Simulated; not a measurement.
# What other settings do to the phonons of LiAu (Pm-3m), part 2 of 3

Aim: a phonon run on LiAu (Pm-3m) at the usual settings, then tests of other inputs against it.

DFT PBEsol, scalar-relativistic, plane waves, PAW; PAW set soft_1.

So far, highest frequency on the path or at a solved wavevector (cm⁻¹): step 3 (the dispersion) 430.

**4. Test: a typed displacement of 0.3 Å**

The change under test: a typed displacement of 0.3 Å. A short step drowns in force noise and a long one picks up anharmonic terms. Against the base run the input also has finite displacements, to which this key belongs, in place of linear response, in the unit cell and a cap on SCF iterations.

File input.yaml:

```yaml
crystal:
  lattice:
    - [3.0579341587, 0.0, 0.0]
    - [0.0, 3.0579341587, 0.0]
    - [0.0, 0.0, 3.0579341587]
  atoms:
    - { symbol: Li, position: [0.0, 0.0, 0.0] }
    - { symbol: Au, position: [0.5, 0.5, 0.5] }
kpoints:
  mp_grid: { grid: [16, 16, 16] }
hamiltonian:
  xc: pbesol
  pseudopotentials: { kind: paw, paw: { folder: soft_1 }, xc_functional: pbe }
scf:
  occupations: { method: methfessel_paxton, width: 0.2 }
  max_iter: 50
output:
  eigenvalues: true
phonons:
  method: fd
  supercell: [1, 1, 1]
  amplitude: 0.3
```

Command:

```
$ dft run input.yaml --threads 4 --pin off --max-ram 10240MiB --backend cpu --events-out ev --progress --plain --runs-dir out
```

Numbers of over 12 decimals in the logs are rounded to 6 here.

The log of the run:

```text
[...]
Crystal: 2 atoms, lattice volume = 28.595 Å³
Basis set: ecut = 420 eV, 587 PW (Γ), exchange–correlation on 48×48×48 points (8 copies of the dense FFT grid, shifted against one another)
Bands: 15, of which v1, the nominal top of the filled ones, is band 11 counted from 1 (10 counted from 0)
Symmetry: 48 space group operations
k-points: 165 of 4096
[...]
SCF iter   1: F=—  HF=-13214.237953 eV  |F-HF|=—  |Δ(HF+E_count)|=         —  Δρ=1.16e-1  dr2=5.56e0  ethr=3.10e-3  ⟨swp⟩=4.6  Hψ=10909  notcnv=0
[...]
SCF iter   8: F=-13212.839551 eV  HF=-13212.839551 eV  |F-HF|=5.46e-12  |Δ(HF+E_count)|=   1.31e-9  S|Δr|=    0.00e0  Δρ=1.91e-7  dr2=8.59e-12  ethr=4.55e-12  ⟨swp⟩=5.2  Hψ=10329  notcnv=0
SCF 1 converged in 8 iterations: F = -13212.839551 eV  dr2 = 8.59e-12
[...]
Symmetry: 8 space group operations
k-points: 405 of 4096 (time reversal used)
[...]
SCF iter   8: F=-13212.699296 eV  HF=-13212.699296 eV  |F-HF|=1.27e-11  |Δ(HF+E_count)|=   2.06e-9  S|Δr|=    0.00e0  Δρ=4.16e-7  dr2=1.70e-11  ethr=1.00e-12  ⟨swp⟩=4.6  Hψ=21758  notcnv=0
SCF 2 converged in 8 iterations: F = -13212.699296 eV  dr2 = 1.70e-11
[...]
SCF iter   8: F=-13212.699296 eV  HF=-13212.699296 eV  |F-HF|=5.46e-12  |Δ(HF+E_count)|=  3.86e-10  S|Δr|=    0.00e0  Δρ=3.81e-7  dr2=1.29e-11  ethr=1.00e-12  ⟨swp⟩=4.7  Hψ=21941  notcnv=0
SCF 3 converged in 8 iterations: F = -13212.699296 eV  dr2 = 1.29e-11
the harmonic batch is solved at displacements of 0.0375 Å and a dr2 threshold of 1.0e-9 eV too, to whose constants those of the typed 0.3 Å and 1.0e-9 eV are held (scf.occupations.method, Limitations)
SCF iter   1: F=—  HF=-13214.237953 eV  |F-HF|=—  |Δ(HF+E_count)|=         —  Δρ=1.16e-1  dr2=5.56e0  ethr=3.10e-3  ⟨swp⟩=4.6  Hψ=10909  notcnv=0
[...]
SCF iter   8: F=-13212.839551 eV  HF=-13212.839551 eV  |F-HF|=5.46e-12  |Δ(HF+E_count)|=   1.31e-9  S|Δr|=    0.00e0  Δρ=1.91e-7  dr2=8.59e-12  ethr=4.55e-12  ⟨swp⟩=5.2  Hψ=10329  notcnv=0
SCF 4 converged in 8 iterations: F = -13212.839551 eV  dr2 = 8.59e-12
[...]
SCF iter   7: F=-13212.837331 eV  HF=-13212.837331 eV  |F-HF|=3.64e-12  |Δ(HF+E_count)|=   4.13e-9  S|Δr|=    0.00e0  Δρ=4.04e-7  dr2=2.67e-11  ethr=1.00e-12  ⟨swp⟩=2.7  Hψ=24830  notcnv=0
SCF 5 converged in 7 iterations: F = -13212.837331 eV  dr2 = 2.67e-11
[...]
SCF iter   8: F=-13212.837331 eV  HF=-13212.837331 eV  |F-HF|=4.55e-11  |Δ(HF+E_count)|=   1.18e-9  S|Δr|=    0.00e0  Δρ=4.63e-7  dr2=5.74e-11  ethr=1.00e-12  ⟨swp⟩=3.6  Hψ=25193  notcnv=0
SCF 6 converged in 8 iterations: F = -13212.837331 eV  dr2 = 5.74e-11
WARN: the harmonic batch is taken at displacements of 0.0375 Å and a dr2 threshold of 1.0e-9 eV from here on, in place of the typed 0.3 Å and 1.0e-9 eV, a step that its levels, its solves or its constants may not bear out (scf.occupations.method, Limitations); of what is allowed (1 % of a squared frequency or a pattern's product, and what the solves leave) the two part by 2.69
[...]
SCF iter   1: F=—  HF=-13214.237953 eV  |F-HF|=—  |Δ(HF+E_count)|=         —  Δρ=1.16e-1  dr2=5.56e0  ethr=3.10e-3  ⟨swp⟩=4.6  Hψ=10909  notcnv=0
[...]
SCF iter   8: F=-13212.839551 eV  HF=-13212.839551 eV  |F-HF|=5.46e-12  |Δ(HF+E_count)|=   1.31e-9  S|Δr|=    0.00e0  Δρ=1.91e-7  dr2=8.59e-12  ethr=4.55e-12  ⟨swp⟩=5.2  Hψ=10329  notcnv=0
SCF 7 converged in 8 iterations: F = -13212.839551 eV  dr2 = 8.59e-12
[...]
SCF iter   7: F=-13212.838996 eV  HF=-13212.838996 eV  |F-HF|=1.82e-12  |Δ(HF+E_count)|=  8.26e-10  S|Δr|=    0.00e0  Δρ=2.52e-7  dr2=9.52e-12  ethr=1.00e-12  ⟨swp⟩=4.0  Hψ=19989  notcnv=0
SCF 8 converged in 7 iterations: F = -13212.838996 eV  dr2 = 9.52e-12
[...]
SCF iter   7: F=-13212.838996 eV  HF=-13212.838996 eV  |F-HF|=1.82e-11  |Δ(HF+E_count)|=  6.55e-11  S|Δr|=    0.00e0  Δρ=2.45e-7  dr2=1.50e-11  ethr=1.00e-12  ⟨swp⟩=4.3  Hψ=21329  notcnv=0
SCF 9 converged in 7 iterations: F = -13212.838996 eV  dr2 = 1.50e-11
the harmonic batch is taken at displacements of 0.01875 Å and a dr2 threshold of 1.0e-9 eV from here on, in place of 0.0375 Å and 1.0e-9 eV, a step that its levels, its solves or its constants may not bear out (scf.occupations.method, Limitations); of what is allowed (1 % of a squared frequency or a pattern's product, and what the solves leave) the two part by 0.03
SCF converged after 8 iterations
[...]
Free energy (F): -13212.839551 eV
[...]
Internal energy: -13212.838665 eV  (E = F + TS)
E sigma→0 (E₀):  -13212.839330 eV
Entropy (-TS):   -0.000887 eV (-0.443 meV/atom)
Fermi energy:    13.218617 eV
[...]
--- Band table (eV; the first three rows and the last of 165) ---
  k-point 0: bands = [... 7 lower, 7.6879, 10.1502, 10.1502, 10.1502, 20.3623, 20.3623, 20.3623, 26.9807]
  k-point 1: bands = [... 7 lower, 7.7291, 10.1073, 10.1073, 10.1537, 20.0072, 20.4793, 20.4793, 26.8804]
  k-point 2: bands = [... 7 lower, 7.8606, 9.9882, 9.9882, 10.1636, 19.1246, 20.8202, 20.8202, 26.6026]
  k-point 164: bands = [... 7 lower, 7.6872, 11.0217, 11.0217, 17.6871, 17.6871, 17.6871, 18.8505, 21.4444]
--- Phonons: 2 displaced members + reference (amplitude 0.01875 Å, Σ member SCF iterations 14) ---
  symmetry images taken by strict's conditions (phonons.symmetry_images: auto; settled by no image being taken that strict refuses)
  ASR residual: 5.989e-4 → 0.000e0 eV/Å²; symmetrization residual: 5.419e-5 eV/Å²
  largest component of a force at the reference: 4.2e-30 eV/Å
  ASR residual per site (eV/Å²): 5.01e-5 5.99e-4
  Γ frequencies (cm⁻¹): 0.00 0.00 0.00 357.96 357.96 357.96
[...]
zero-point energy: 0.076941 eV/cell   skipped modes (ω ≤ 0): 3   left out of the sums: 6.25e-5 of the cell's modes: C_V's classical limit lies that fraction below 3 k_B per atom; for a crystal, a wire or a layer, F and S can be off by more, and a phonons.interpolated_qmesh denser along its periods is the remedy for the sampling
```

Run time: 30 s. Hardware: 4 threads of Intel Xeon Platinum 8488C (Sapphire Rapids), shared host; peak memory 0.55 GiB.

This step gave:

| Quantity | Value |
| --- | --- |
| sum-rule residual before enforcement | 5.99e-4 eV/Å² |

Patterns of degenerate modes are one choice out of their space. The modes at Γ (shares of kinetic energy by element, %):

| mode | frequency (cm⁻¹) | symmetry | Li % | Au % |
| --- | --- | --- | --- | --- |
| 1 | 0.0 | acoustic | 3 | 97 |
| 2 | 0.0 | acoustic | 3 | 97 |
| 3 | 0.0 | acoustic | 3 | 97 |
| 4 | 358.0 | T1u | 97 | 3 |
| 5 | 358.0 | T1u | 97 | 3 |
| 6 | 358.0 | T1u | 97 | 3 |

With finite displacements and a typed displacement of 0.3 Å in place of linear response, the modes at Γ move by less than 0.1 cm⁻¹. The program judged the typed step too long and went on with 0.01875 Å, as its log says.

**5. Test: first element's mass doubled**

The change under test: first element's mass doubled. Force constants stay, and frequencies scale with the masses. Against the base run the input also has a 2×2×2 q mesh.

input.yaml, the sections that differ from step 4:

```yaml
scf:
  occupations: { method: methfessel_paxton, width: 0.2 }
phonons:
  method: dfpt
  qmesh: [2, 2, 2]
  temperatures: { t_max: 1000, t_step: 50 }
  qpath:
    path:
      - [[0.0, 0.0, 0.0], [0.0, 0.5, 0.0], [0.5, 0.5, 0.0], [0.0, 0.0, 0.0], [0.5, 0.5, 0.5], [0.0, 0.5, 0.0]]
      - [[0.5, 0.5, 0.5], [0.5, 0.5, 0.0]]
    npoints: 10
  masses: [{ species: Li, mass: 13.88 }]
# crystal, kpoints, hamiltonian, output: as in step 4
```

The log of the run:

```text
[...]
Crystal: 2 atoms, lattice volume = 28.595 Å³
Basis set: ecut = 420 eV, 587 PW (Γ), exchange–correlation on 48×48×48 points (8 copies of the dense FFT grid, shifted against one another)
Bands: 15, of which v1, the nominal top of the filled ones, is band 11 counted from 1 (10 counted from 0)
Symmetry: 48 space group operations
k-points: 165 of 4096
[...]
SCF iter   1: F=—  HF=-13214.237964 eV  |F-HF|=—  |Δ(HF+E_count)|=         —  Δρ=1.16e-1  dr2=5.56e0  ethr=3.10e-3  ⟨swp⟩=4.6  Hψ=10909  notcnv=0
[...]
SCF iter   8: F=-13212.839551 eV  HF=-13212.839551 eV  |F-HF|=1.09e-11  |Δ(HF+E_count)|=   1.33e-9  S|Δr|=    0.00e0  Δρ=1.92e-7  dr2=8.66e-12  ethr=1.00e-12  ⟨swp⟩=5.0  Hψ=13809  notcnv=0
SCF 1 converged in 8 iterations: F = -13212.839551 eV  dr2 = 8.66e-12
[...]
SCF iter   3: F=-13212.839551 eV  HF=-13212.839551 eV  |F-HF|=1.82e-12  |Δ(HF+E_count)|=  6.37e-11  S|Δr|=    0.00e0  Δρ=5.39e-8  dr2=3.64e-13  ethr=1.00e-12  ⟨swp⟩=1.0  Hψ=5615  notcnv=0
SCF 2 converged in 3 iterations: F = -13212.839551 eV  dr2 = 3.64e-13
[...]
SCF converged after 8 iterations
[...]
Free energy (F): -13212.839551 eV
[...]
Internal energy: -13212.838665 eV  (E = F + TS)
E sigma→0 (E₀):  -13212.839330 eV
Entropy (-TS):   -0.000887 eV (-0.443 meV/atom)
Fermi energy:    13.218617 eV
[...]
--- Band table (eV; the first three rows and the last of 165) ---
  k-point 0: bands = [... 7 lower, 7.6879, 10.1502, 10.1502, 10.1502, 20.3623, 20.3623, 20.3623, 26.9807]
  k-point 1: bands = [... 7 lower, 7.7291, 10.1073, 10.1073, 10.1537, 20.0072, 20.4793, 20.4793, 26.8804]
  k-point 2: bands = [... 7 lower, 7.8606, 9.9882, 9.9882, 10.1636, 19.1246, 20.8202, 20.8202, 26.6026]
  k-point 164: bands = [... 7 lower, 7.6872, 11.0217, 11.0217, 17.6871, 17.6871, 17.6871, 18.8505, 21.4444]
[...]
ASR residual: 1.826e-4 → 0.000e0 eV/Å²; symmetrization residual: 7.481e-9 eV/Å²
  ASR residual per site (eV/Å²): 2.11e-5 1.83e-4
  Γ frequencies (cm⁻¹): 0.00 0.00 0.00 257.40 257.40 257.40
--- Phonons (arbitrary-q DFPT): 4 irreducible q on the 2×2×2 mesh ---
[...]
interpolated dispersion: 62 rows × 6 modes
[...]
```

The job ended after 77 s (4 threads; peak memory 1 GiB; 4.5 min of CPU time).

This step gave:

```yaml
sum_rule_residual_before_enforcement: 1.83e-4 eV/Å²
lowest_frequency_on_the_path: 0 cm⁻¹
highest_frequency_on_the_path_or_at_a_solved_wavevector: 303.9 cm⁻¹
mean_frequency: 167.7 cm⁻¹
highest_optical_mode_at_the_zone_centre_no_lo_to_term: 257.4 cm⁻¹
lowest_optical_zone_centre_mode: 257.4 cm⁻¹
lowest_mode_on_the_q_mesh_acoustic_modes_at_gamma_apart: 46.6 cm⁻¹
edges_of_the_widest_gap_between_branches_on_path_and_mesh: 88.5, 235.2 cm⁻¹
```

Frequencies (cm⁻¹) solved at each irreducible wavevector; negative means imaginary. Frequencies by wavevector, by row:

| q in reciprocal lattice units | star | mode 1 | mode 2 | mode 3 | mode 4 | mode 5 | mode 6 |
| --- | --- | --- | --- | --- | --- | --- | --- |
| 0 0 0 | 1 | 0 | 0 | 0 | 257.4 | 257.4 | 257.4 |
| 0 0 -0.5 | 3 | 74.5 | 74.5 | 88.5 | 254 | 254 | 303.9 |
| 0 -0.5 -0.5 | 3 | 46.6 | 46.6 | 84.3 | 235.2 | 274.9 | 274.9 |
| -0.5 -0.5 -0.5 | 1 | 78.5 | 78.5 | 78.5 | 292.2 | 292.2 | 292.2 |

With first element's mass doubled the modes at Γ move by up to 100.6 cm⁻¹.

**6. Test: a typed displacement of 0.08 Å**

The change under test: a typed displacement of 0.08 Å. A short step drowns in force noise and a long one picks up anharmonic terms. Against the base run the input also has finite displacements, to which this key belongs, in place of linear response, in a 2×2×2 supercell.

Edit input.yaml of step 5 so:

```diff
@@ -18,4 +18,4 @@
 phonons:
-  method: dfpt
-  qmesh: [2, 2, 2]
+  method: fd
+  supercell: [2, 2, 2]
   temperatures: { t_max: 1000, t_step: 50 }
@@ -26,2 +26,2 @@
     npoints: 10
-  masses: [{ species: Li, mass: 13.88 }]
+  amplitude: 0.08
```

The log of the run:

```text
Engine: dft, x86_64-unknown-linux-gnu
Pseudopotentials: kind: paw
Pseudopotential: Li, paw, valence charge 3, recommended cutoff 420 eV (normal), soft_1/Li.paw
Pseudopotential: Au, paw, valence charge 19, recommended cutoff 420 eV (normal), soft_1/Au.paw
Functional definition: PBEsol
  exchange = pbesol_x
  correlation = pbesol_c
Crystal: 16 atoms, lattice volume = 228.757 Å³
Basis set: ecut = 420 eV, 4457 PW (Γ), exchange–correlation on 90×90×90 points (8 copies of the dense FFT grid, shifted against one another)
Bands: 104, of which v1, the nominal top of the filled ones, is band 88 counted from 1 (87 counted from 0)
Symmetry: 384 space group operations
k-points: 35 of 512
Non-local potential: Li, projectors of the file, l = 0: 3, l = 1: 2, l = 2: 1
Non-local potential: Au, projectors of the file, l = 0: 3, l = 1: 2, l = 2: 2, l = 3: 1
PAW form: soft (Blöchl's): semilocal exchange-correlation on the pseudo side does not see the compensation charge
PAW frozen core: Au, regenerated for the run's functional, and the local potential with it (the file was generated under x = pbe(κ = 0.804, μ = 0.219515), c = pbe(β = 0.066725))
PAW one-centre angular grid: Li, 110 points (default); XC on 64 Gauss nodes
PAW one-centre angular grid: Au, 590 points (default); XC on 64 Gauss nodes
Initial density: handed on by an earlier stage of this run
Initial wavefunctions: those handed on with the density
Functional: x = pbesol(κ = 0.804, μ = 0.123457), c = pbesol(β = 0.046)
SCF iter   1: F=—  HF=-105702.716412 eV  |F-HF|=—  |Δ(HF+E_count)|=         —  Δρ=8.31e-8  dr2=1.66e-11  ethr=5.68e-12  ⟨swp⟩=3.0  Hψ=9278  notcnv=0
preconditioner: auto → Kerker (q_TF=auto, 2.612 Å⁻¹)  [metal: Δε(μ)=0.077 eV  Ē_g=8.313 eV  σ=0.200 eV  W_gap=0.31  n_scr=80 (ndim 8)  ℏωp=24.1 eV  f_vac=0.000  D(μ)=4.51/eV (n_scr^D=26)]
SCF iter   2: F=-105702.716412 eV  HF=-105702.716412 eV  |F-HF|=2.91e-11  |Δ(HF+E_count)|=  1.46e-11  S|Δr|=    0.00e0  Δρ=1.95e-8  dr2=9.59e-13  ethr=1.00e-12  ⟨swp⟩=3.0  Hψ=7359  notcnv=0
SCF 1 converged in 2 iterations: F = -105702.716412 eV  dr2 = 9.59e-13
[...]
Bands: 15, of which v1, the nominal top of the filled ones, is band 11 counted from 1 (10 counted from 0)
Symmetry: 48 space group operations
k-points: 165 of 4096
[...]
eigensolver tolerance schedule: the retry pair's looser diagonalisation over-reported the residual by 157044.43 of it (diagonalisation noise at 0.45 of the residual, at the tolerance the schedule requests for it); recorded, not acted on — ethr = c·dr2/N_el stays at c = 1.0e-1
[...]
SCF 2 converged in 2 iterations: F = -13212.839551 eV  dr2 = 1.89e-11
[...]
phonons: the bands overlap, so this run is a metal and interpolates without the dipole-dipole term. If the crystal is really an insulator or semiconductor, its LO-TO splitting is missing
Symmetry: 6 space group operations
k-points: 65 of 512 (time reversal used)
[...]
SCF 3 converged in 10 iterations: F = -105702.704830 eV  dr2 = 2.62e-11
Symmetry: 4 space group operations
k-points: 105 of 512 (time reversal used)
[...]
SCF 4 converged in 10 iterations: F = -105702.701520 eV  dr2 = 1.43e-11
[...]
the harmonic batch is solved at displacements of 0.04 Å and a dr2 threshold of 1.0e-9 eV too, to whose constants those of the typed 0.08 Å and 1.0e-9 eV are held (scf.occupations.method, Limitations)
[...]
SCF 5 converged in 2 iterations: F = -105702.716412 eV  dr2 = 9.59e-13
[...]
SCF 6 converged in 9 iterations: F = -105702.713526 eV  dr2 = 7.77e-11
[...]
```

The job ended after 4 min (4 threads; peak memory 2.2 GiB).

The run was cut off at the time limit after its SCF cycle had converged; no result of it is taken.

The program's message: “Warning:”

(Part 2 of 3 ends here.)

[Logs are printed without paths, hosts, clocks, repeated set-up lines and the standing remarks that a program may print on its own settings, such as how far it seeks lower states.]

[Hosts, paths, dates, database ids (printed as entryN), source tags and the programs' standing remarks are cut or masked in the printed files.]
